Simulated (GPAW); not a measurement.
# S K ELNES/XANES of Ag3SI (Pm-3m) from DFT

Aim: the near-edge shape at the S K edge of Ag3SI (Pm-3m), and what the core hole does to it.

Program: GPAW 26.7.0. Level of theory: X-ray absorption from dipole matrix elements to empty bands, plane-wave PAW LDA. Results are calculated unless marked as measured.

## Step 1: The structure

Symmetry: Pm-3m, No. 221, cubic system. Conventional cell: a = 4.890 Å, b = 4.890 Å, c = 4.890 Å, α = 90.00°, β = 90.00°, γ = 90.00°. Nearest to I lie 12 Ag at 3.46 Å. Nearest to Ag lie 2 S at 2.44 Å and 4 I at 3.46 Å and 8 Ag at 3.46 Å. S has 6 Ag at 2.44 Å nearest. Farther neighbours and most contacts between anions are not listed.

Structure file:

```cif
data_structure
_symmetry_space_group_name_H-M 'Pm-3m'
_symmetry_Int_Tables_number 221
_cell_length_a 4.8900
_cell_length_b 4.8900
_cell_length_c 4.8900
_cell_angle_alpha 90.000
_cell_angle_beta 90.000
_cell_angle_gamma 90.000
_cell_volume 116.93
loop_
_atom_site_label
_atom_site_type_symbol
_atom_site_symmetry_multiplicity
_atom_site_Wyckoff_symbol
_atom_site_fract_x
_atom_site_fract_y
_atom_site_fract_z
_atom_site_occupancy
I1 I 1 a 0.00000 0.00000 0.00000 1
Ag1 Ag 3 c 0.50000 0.00000 0.50000 1
S1 S 1 b 0.50000 0.50000 0.50000 1
```

## Step 2: Ground state of the crystal

The ground state comes first: it tells whether the system has a gap, which decides how the excited electron is treated.

The input, scf.py:

```python
import numpy as np
from ase import Atoms
from ase.parallel import parprint, paropen
from gpaw import GPAW, PW, FermiDirac, Mixer, MixerDif, setup_paths
from gpaw.test import gen
setup_paths.insert(0, '.')
gen('S', name='nch1s', xcname='LDA', corehole=(1, 0, 0), write_xml=True)
from gpaw.mpi import world
world.barrier()

atoms = Atoms('IAg3S',
    cell=[[4.89, 0, 0],
     [0, 4.89, 0],
     [0, 0, 4.89]],
    scaled_positions=[[0, 0, 0],
     [0.5, 0, 0.5],
     [0, 0.5, 0.5],
     [0.5, 0.5, 0],
     [0.5, 0.5, 0.5]],
    pbc=True)
atoms.calc = calc = GPAW(legacy_gpaw=True, mode=PW(430, force_complex_dtype=True), xc='LDA', setups={4: 'nch1s'},
    kpts={'size': (5, 5, 5), 'gamma': True}, occupations=FermiDirac(0.05),
    charge=0, mixer=Mixer(0.1, 5, 50), maxiter=150,
    convergence={'density': 0.0001, 'eigenstates': 1e-6}, txt='scf.txt')
energy = atoms.get_potential_energy() + calc.get_reference_energy()
ef = calc.get_fermi_level()
out = dict(energy=energy, fermi=ef, forces=atoms.get_forces().tolist())
parprint(f'all-electron energy {energy:.4f} eV, Fermi level {ef:.4f} eV')
ev = np.array([[calc.get_eigenvalues(k, s) for k in range(len(calc.get_ibz_k_points()))] for s in range(calc.get_number_of_spins())])
out['homo'], out['lumo'], out['counts'] = ev[ev < ef].max(), ev[ev > ef].min(), sorted(set((ev < ef).sum((0, 2)).tolist()))
out['filled'] = (ev[:, 0] < ef).sum(1).tolist()
import json
with paropen('out.json', 'w') as f:
    json.dump(out, f)
```

Command:

```
> OMP_NUM_THREADS=1 mpirun -n 4 gpaw python scf.py
```

Numbers of over 12 decimals in the logs are rounded to 6 here.

The log of the run:

```text
Input parameters:
  convergence: {density: 0.0001,
                eigenstates: 1e-06}
  kpts: {gamma: True,
         size: (5, 5, 5)}
  maxiter: 150
  mixer: {backend: pulay,
          beta: 0.1,
          method: separate,
          nmaxold: 5,
          weight: 50}
  mode: {ecut: 430.0,
         force_complex_dtype: True,
         name: pw}
  occupations: {fixmagmom: False,
                name: fermi-dirac,
                width: 0.05}
  setups: {4: nch1s}

Initialize ...

[... PAW data sets ...]

Reference energy: -637601.665933  # eV

Spin-paired calculation

[... convergence settings ...]
Symmetries present (total): 48
  [... symmetry matrices ...]

125 k-points: 5 x 5 x 5 Monkhorst-Pack grid
10 k-points in the irreducible part of the Brillouin zone
       k-points in crystal coordinates                weights
   0:     0.00000000    0.00000000    0.00000000          1/125
   1:     0.20000000    0.00000000    0.00000000          6/125
   2:     0.20000000    0.20000000    0.00000000         12/125
   3:     0.20000000    0.20000000    0.20000000          8/125
   4:     0.40000000    0.00000000    0.00000000          6/125
   5:     0.40000000    0.20000000    0.00000000         24/125
   6:     0.40000000    0.20000000    0.20000000         24/125
   7:     0.40000000    0.40000000    0.00000000         12/125
   8:     0.40000000    0.40000000    0.20000000         24/125
   9:     0.40000000    0.40000000    0.40000000          8/125

Wave functions: Plane wave expansion
  Cutoff energy: 430.000 eV
  Number of coefficients (min, max): 2349, 2393
  Pulay-stress correction: 0.000000 eV/Ang^3 (de/decut=0.000000)
  Using FFTW library
  Wavefunction extrapolation:
    Improved wavefunction reuse through dual PAW basis

Occupation numbers: Fermi-Dirac:
  width: 0.0500  # eV

Eigensolver
   Davidson(niter=2)

Densities:
  Coarse grid: 24*24*24 grid
  Fine grid: 48*48*48 grid
  Total Charge: 0.000000

Density mixing:
  Method: separate
  Backend: pulay
  Linear mixing parameter: 0.1
  old densities: 5
  Width of damping distribution: 1.1
  Damping of long wavelength oscillations: 50

[... Hamiltonian set-up ...]
Number of atoms: 5
Number of atomic orbitals: 44
Number of bands in calculation: 43
Number of valence electrons: 64
Bands to converge: occupied

... initialized

Initializing position-dependent things.

Density initialized from atomic densities
Creating initial wave functions:
  43 bands from LCAO basis set

Positions:
   0 I      0.000000    0.000000    0.000000    ( 0.0000,  0.0000,  0.0000)
   1 Ag     2.445000    0.000000    2.445000    ( 0.0000,  0.0000,  0.0000)
   2 Ag     0.000000    2.445000    2.445000    ( 0.0000,  0.0000,  0.0000)
   3 Ag     2.445000    2.445000    0.000000    ( 0.0000,  0.0000,  0.0000)
   4 S      2.445000    2.445000    2.445000    ( 0.0000,  0.0000,  0.0000)

Unit cell:
           periodic     x           y           z      points  spacing
  1. axis:    yes    4.890000    0.000000    0.000000    24     0.2037
  2. axis:    yes    0.000000    4.890000    0.000000    24     0.2037
  3. axis:    yes    0.000000    0.000000    4.890000    24     0.2037

  Lengths:   4.890000   4.890000   4.890000
  Angles:   90.000000  90.000000  90.000000

Effective grid spacing dv^(1/3) = 0.2038

iter:   1   -18.710387
iter:   2   -18.417996   -1.85  -1.62
iter:   3   -18.064615   -2.03  -1.71
iter:   4   -18.077697   -3.61  -1.93
iter:   5   -18.043146   -3.40  -1.95
iter:   6   -18.041153   -4.57  -2.76
iter:   7   -18.036244c  -3.96  -2.80
iter:   8   -18.036157c  -5.65  -3.15
iter:   9   -18.036138c  -6.09c -3.57
iter:  10   -18.036129c  -6.94c -3.82
iter:  11   -18.036130c  -6.90c -3.96
iter:  12   -18.036129c  -7.45c -4.58c

Converged after 12 iterations.

Dipole moment: (-0.000000, -0.000000, -0.000000) |e|*Ang

Energy contributions relative to reference atoms: (reference = -637601.665933)

Kinetic:        +11.794277
Potential:      -12.971822
External:        +0.000000
XC:             -17.071566
Entropy (-ST):   -0.000035
Local:           +0.213000
SIC:             +0.000000
--------------------------
Free energy:    -18.036146
Extrapolated:   -18.036129

Showing only first 2 kpts
 Kpt  Band  Eigenvalues  Occupancy
  0    30      3.34568    2.00000
  0    31      3.34568    2.00000
  0    32      5.62275    0.00515
  0    33      6.89296    0.00000

  1    30      3.52918    2.00000
  1    31      3.52918    2.00000
  1    32      6.57081    0.00000
  1    33      7.02415    0.00000

Fermi level: 5.32480

Gap: 0.733 eV
Transition (v -> c):
  (s=0, k=7, n=31, [0.40, 0.40, 0.00]) -> (s=0, k=0, n=32, [0.00, 0.00, 0.00])
Direct/indirect transitions are different
Direct gap: 1.227 eV
Transition at: (s=0, k=7, n=31, [0.40, 0.40, 0.00])

Forces in eV/Ang:
  0 I     0.00000    0.00000    0.00000
  1 Ag    0.00000    0.00000    0.00000
  2 Ag    0.00000    0.00000    0.00000
  3 Ag    0.00000    0.00000    0.00000
  4 S     0.00000    0.00000    0.00000
Scalar-relativistic atomic LDA calculation for S (Sulfur, Z=16)
Core hole in 1s state (1s occupation: 2.0)
450 radial gridpoints.
|------------------------------------------------|
|------------------------------------------------|
[... the atom generator's iteration count ...]

Energy contributions:
-------------------------
Kinetic:     +398.923399
XC:           -24.210329
Potential:   -772.509196
-------------------------
Total:       -397.796126

state      eigenvalue         ekin         rmax
-----------------------------------------------
1s^2.0 :   -88.078630   121.519046        0.063
2s^2.0 :    -7.745453    18.438857        0.389
2p^6.0 :    -5.751715    17.606302        0.325
3s^2.0 :    -0.634959     2.788351        1.406
3p^4.0 :    -0.261139     1.948270        1.598
-----------------------------------------------
(units: Bohr and Hartree)

Generating PAW setup
Kinetic energy of the core from tauc = 386.637961
Cutoffs:
rc(s)=1.840
rc(p)=1.850
rc(d)=1.700
rc(vbar)=1.720
rc(comp)=1.430
rc(nct)=1.850

Kinetic energy of the core states: 385.553617
Charge: 0.0
Core electrons: 10.0
Valence electrons: 6.0
Pseudo-core charge: 0.059824
Shape function alpha=4.890
Pseudo-electron charge 6.430847
state    eigenvalue         norm
--------------------------------
3s(2) :    -0.634959     1.191395
*s    :     0.365041
3p(4) :    -0.261139     0.997058
*p    :     0.738861
*d    :     0.000000
--------------------------------

Diagonalizing with gridspacing h=0.050

state   all-electron     PAW
-------------------------------
3s:      -0.634959    -0.635587
3p:      -0.261139    -0.261554
*d:                    0.043150
*f:                    0.074695
-------------------------------
all-electron energy -637619.7021 eV, Fermi level 5.3248 eV
```

Wall time 6.6 s (4 MPI ranks of Arm Neoverse V2, shared host); peak memory 0.18 GiB; 26 s of CPU time.

The mesh shows a gap of 0.73 eV, so the hole is first treated in a charged cell, without the excited electron.

## Step 3: Spectrum without a core hole, S atom 5

This cheap baseline ignores the attraction of the hole: it shows the absorber's empty states as they are in the ground state. The data set with a hole of occupation 0 only carries the core orbital.

The absorber has 6 Ag at 2.44 Å (octahedral, site symmetry m-3m).

The input, xas.py:

```python
import numpy as np
from ase import Atoms
from ase.parallel import parprint, paropen
from gpaw import GPAW, PW, FermiDirac, Mixer, MixerDif, setup_paths
from gpaw.test import gen
setup_paths.insert(0, '.')
gen('S', name='nch1s', xcname='LDA', corehole=(1, 0, 0), write_xml=True)
from gpaw.mpi import world
world.barrier()

atoms = Atoms('IAg3S',
    cell=[[4.89, 0, 0],
     [0, 4.89, 0],
     [0, 0, 4.89]],
    scaled_positions=[[0, 0, 0],
     [0.5, 0, 0.5],
     [0, 0.5, 0.5],
     [0.5, 0.5, 0],
     [0.5, 0.5, 0.5]],
    pbc=True)
atoms.calc = calc = GPAW(legacy_gpaw=True, mode=PW(430, force_complex_dtype=True), xc='LDA', setups={4: 'nch1s'},
    kpts={'size': (5, 5, 5), 'gamma': True}, occupations=FermiDirac(0.02),
    charge=0, mixer=Mixer(0.1, 5, 50), maxiter=150,
    convergence={'density': 0.0001, 'eigenstates': 1e-6}, txt='scf.txt')
energy = atoms.get_potential_energy() + calc.get_reference_energy()
ef = calc.get_fermi_level()
out = dict(energy=energy, fermi=ef, forces=atoms.get_forces().tolist())
parprint(f'all-electron energy {energy:.4f} eV, Fermi level {ef:.4f} eV')
ev = np.array([[calc.get_eigenvalues(k, s) for k in range(len(calc.get_ibz_k_points()))] for s in range(calc.get_number_of_spins())])
out['homo'], out['lumo'], out['counts'] = ev[ev < ef].max(), ev[ev > ef].min(), sorted(set((ev < ef).sum((0, 2)).tolist()))
out['filled'] = (ev[:, 0] < ef).sum(1).tolist()

from ase.units import Ha
from gpaw.xas import dipole_matrix_elements
nb = int(calc.get_number_of_electrons() / 2) + 73
top, nb = nb, nb + 8 + nb // 12
nscf = calc.fixed_density(kpts={'size': (5, 5, 5), 'gamma': True}, nbands=nb,
    convergence={'bands': top, 'eigenstates': 1e-5}, maxiter=60, txt='nscf.txt')
cell = atoms.cell.array
ops = [cell.T @ U.T @ np.linalg.inv(cell.T) for U in nscf.wfs.kd.symmetry.op_scc]
filled = [32]  # bands filled in the ground state, by spin
E = np.arange(-25, 34, 0.1)
fwhm = np.interp(E, [4, 25], [0.9, 3.5])
Y, X, zero, highest = 0, 0, 1e9, 1e9
for spin in range(nscf.get_number_of_spins()):
    wfs = nscf.wfs
    A = dipole_matrix_elements(wfs.setups[4])
    eps = np.zeros((wfs.kd.nibzkpts, nb))
    d = np.zeros((3, A.shape[1], wfs.kd.nibzkpts, nb), complex)
    for kpt in wfs.kpt_u:
        if kpt.s == spin and 4 in kpt.P_ani:
            eps[kpt.k] = kpt.eps_n * Ha
            d[:, :, kpt.k] = (kpt.weight * wfs.nspins / 2) ** 0.5 * np.inner(A, kpt.P_ani[4])
    world.sum(eps)
    world.sum(d)
    T = np.einsum('amkn,bmkn->abkn', d, d.conj()).real
    T = sum(np.einsum('ai,ijkn,bj->abkn', R, T, R) for R in ops) / len(ops)
    empty = np.ones_like(eps, bool) & (np.arange(nb) >= filled[spin])
    zero, highest = min(zero, eps[empty].min()), min(highest, eps[:, top - 1].min())
    lines = [(eps, T, empty)] if spin == 0 else lines + [(eps, T, empty)]
for eps, T, empty in lines:
    f = np.einsum('aakn->akn', T).reshape(3, -1)
    x = eps.ravel() - zero
    w = np.interp(x, E, fwhm) / 2.35482
    g = np.exp(-0.5 * ((E[:, None] - x) / w) ** 2) / (w * (2 * np.pi) ** 0.5)
    Y = Y + (f * empty.ravel()) @ g.T
    X = X + (f * ~empty.ravel()) @ g.T
out.update(E=E.round(2).tolist(), xas=Y.tolist(), xes=X.tolist(), zero=zero, valid=highest - zero, nk=len(eps), nb=nb)
for i in range(0, len(E), 10):
    parprint(f'{E[i]:7.2f}', *(f'{v:10.3e}' for v in Y[:, i]))
import json
with paropen('out.json', 'w') as f:
    json.dump(out, f)
```

Command:

```
> OMP_NUM_THREADS=1 mpirun -n 4 gpaw python xas.py
```

The log of the run:

```text
Input parameters:
  convergence: {density: 0.0001,
                eigenstates: 1e-06}
  kpts: {gamma: True,
         size: (5, 5, 5)}
  maxiter: 150
  mixer: {backend: pulay,
          beta: 0.1,
          method: separate,
          nmaxold: 5,
          weight: 50}
  mode: {ecut: 430.0,
         force_complex_dtype: True,
         name: pw}
  occupations: {fixmagmom: False,
                name: fermi-dirac,
[...]
*p    :     0.738861
*d    :     0.000000
--------------------------------

Diagonalizing with gridspacing h=0.050

state   all-electron     PAW
-------------------------------
3s:      -0.634959    -0.635587
3p:      -0.261139    -0.261554
*d:                    0.043150
*f:                    0.074695
-------------------------------
all-electron energy -637619.7021 eV, Fermi level 5.2813 eV
[...]
32.00  2.901e-06  2.901e-06  2.901e-06
  33.00  3.092e-06  3.092e-06  3.092e-06
[key lines of the parts left out:]
Converged after 12 iterations.
Dipole moment: (-0.000000, -0.000000, -0.000000) |e|*Ang
Free energy:    -18.036142
Fermi level: 5.28129
```

Elapsed: 18 s, on 4 MPI ranks; peak memory 0.22 GiB; 73 s of CPU time.

The S K spectrum, S atom 5, no core hole (energy from the lowest empty level; intensity scaled to a mean of 1 over the first 20 eV):

| E (eV) | intensity |
| --- | --- |
| -2.00 | 0.00 |
| -1.25 | 0.00 |
| -0.50 | 0.00 |
| 0.25 | 0.02 |
| 1.00 | 0.28 |
| 1.75 | 0.96 |
| 2.50 | 1.15 |
| 3.25 | 1.28 |
| 4.00 | 2.41 |
| 4.75 | 2.79 |
| 5.50 | 1.12 |
| 6.25 | 0.72 |
| 7.00 | 0.96 |
| 7.75 | 1.13 |
| 8.50 | 0.92 |
| 9.25 | 0.83 |
| 10.00 | 0.88 |
| 10.75 | 0.89 |
| 11.50 | 1.05 |
| 12.25 | 1.30 |
| 13.00 | 1.28 |
| 13.75 | 1.10 |
| 14.50 | 0.92 |
| 15.25 | 0.77 |
| 16.00 | 0.67 |
| 16.75 | 0.60 |
| 17.50 | 0.60 |
| 18.25 | 0.64 |
| 19.00 | 0.69 |
| 19.75 | 0.73 |
| 20.50 | 0.77 |
| 21.25 | 0.81 |
| 22.00 | 0.82 |
| 22.75 | 0.83 |
| 23.50 | 0.84 |
| 24.25 | 0.84 |
| 25.00 | 0.81 |
| 25.75 | 0.77 |
| 26.50 | 0.72 |
| 27.25 | 0.69 |
| 28.00 | 0.69 |
| 28.75 | 0.72 |
| 29.50 | 0.77 |
| 30.25 | 0.81 |
| 31.00 | 0.84 |
| 31.75 | 0.87 |

Main maxima below 24 eV (height): 2.3 eV (1.22), 4.6 eV (2.89), 7.7 eV (1.13), 12.5 eV (1.33) and 23.9 eV (0.84). A K edge sees empty p states on the absorber.

The same matrix elements for filled bands give the S K emission of S atom 5 (ground-state approximation; energy from the lowest empty level, largest value 1):

| E (eV) | emission |
| --- | --- |
| -24.00 | 0.00 |
| -23.25 | 0.00 |
| -22.50 | 0.00 |
| -21.75 | 0.00 |
| -21.00 | 0.00 |
| -20.25 | 0.00 |
| -19.50 | 0.00 |
| -18.75 | 0.00 |
| -18.00 | 0.00 |
| -17.25 | 0.00 |
| -16.50 | 0.00 |
| -15.75 | 0.00 |
| -15.00 | 0.00 |
| -14.25 | 0.00 |
| -13.50 | 0.00 |
| -12.75 | 0.00 |
| -12.00 | 0.00 |
| -11.25 | 0.00 |
| -10.50 | 0.00 |
| -9.75 | 0.00 |
| -9.00 | 0.00 |
| -8.25 | 0.00 |
| -7.50 | 0.31 |
| -6.75 | 0.98 |
| -6.00 | 0.98 |
| -5.25 | 0.44 |
| -4.50 | 0.18 |
| -3.75 | 0.17 |
| -3.00 | 0.42 |
| -2.25 | 0.55 |
| -1.50 | 0.67 |
| -0.75 | 0.37 |
| 0.00 | 0.02 |
| 0.75 | 0.00 |
| 1.50 | 0.00 |
| 2.25 | 0.00 |
| 3.00 | 0.00 |

Emission maxima: -6.2 eV (1.00) and -1.6 eV (0.68).

## Step 4: Reference energy of the supercell

The photon energy needs a difference of total energies, so the cell and mesh of the coming hole run are first run without a hole.

Changes to scf.py since step 2:

```diff
@@ -10,14 +10,19 @@
 
-atoms = Atoms('IAg3S',
-    cell=[[4.89, 0, 0],
-     [0, 4.89, 0],
-     [0, 0, 4.89]],
+atoms = Atoms('I2Ag6S2',
+    cell=[[4.89, 0, 4.89],
+     [0, 4.89, 4.89],
+     [-4.89, 0, 4.89]],
     scaled_positions=[[0, 0, 0],
      [0.5, 0, 0.5],
+     [0.5, 0, 0],
+     [0, 0, 0.5],
+     [0, 0.5, 0],
+     [0.5, 0.5, 0.5],
      [0, 0.5, 0.5],
      [0.5, 0.5, 0],
-     [0.5, 0.5, 0.5]],
+     [0.25, 0.5, 0.75],
+     [0.75, 0.5, 0.25]],
     pbc=True)
-atoms.calc = calc = GPAW(legacy_gpaw=True, mode=PW(430, force_complex_dtype=True), xc='LDA', setups={4: 'nch1s'},
-    kpts={'size': (5, 5, 5), 'gamma': True}, occupations=FermiDirac(0.05),
+atoms.calc = calc = GPAW(legacy_gpaw=True, mode=PW(430, force_complex_dtype=True), xc='LDA', setups={8: 'nch1s'},
+    kpts={'size': (4, 4, 4), 'gamma': True}, occupations=FermiDirac(0.02),
     charge=0, mixer=Mixer(0.1, 5, 50), maxiter=150,
```

Command:

```
> OMP_NUM_THREADS=1 mpirun -n 4 gpaw python scf.py
```

The log of the run:

```text
Input parameters:
  convergence: {density: 0.0001,
                eigenstates: 1e-06}
  kpts: {gamma: True,
         size: (4, 4, 4)}
  maxiter: 150
  mixer: {backend: pulay,
          beta: 0.1,
          method: separate,
          nmaxold: 5,
          weight: 50}
  mode: {ecut: 430.0,
         force_complex_dtype: True,
         name: pw}
  occupations: {fixmagmom: False,
                name: fermi-dirac,
[...]
3s(2) :    -0.634959     1.191395
*s    :     0.365041
3p(4) :    -0.261139     0.997058
*p    :     0.738861
*d    :     0.000000
--------------------------------

Diagonalizing with gridspacing h=0.050

state   all-electron     PAW
-------------------------------
3s:      -0.634959    -0.635587
3p:      -0.261139    -0.261554
*d:                    0.043150
*f:                    0.074695
-------------------------------
all-electron energy -1275239.3986 eV, Fermi level 5.3388 eV
[key lines of the parts left out:]
Converged after 12 iterations.
Dipole moment: (-0.000000, -0.000000, -0.000000) |e|*Ang
Free energy:    -36.066762
Fermi level: 5.33882
```

Elapsed: 22 s, on 4 MPI ranks; peak memory 0.29 GiB; 88 s of CPU time.

Reference energy: -1275239.399 eV with the cores included.

(Part 1 of 3 ends here.)

[Banner, clock and machine lines of the logs are left out without a mark of their own.]

[Logs are printed without paths, hosts, clocks, repeated set-up lines and the standing remarks that a program may print on its own settings, such as how far it seeks lower states.]

[Hosts, paths, dates, database ids (printed as entryN), source tags and the programs' standing remarks are cut or masked in the printed files.]

[Lists of maxima count a maximum above −3 eV only where it reaches 4 % of the highest in the window and stands out from its surroundings by 2 % of it (1.5 % where it reaches 55 %); shoulders and weaker maxima are passed over, and of the rest the first, up to two pre-edge ones and the few strongest are named.]
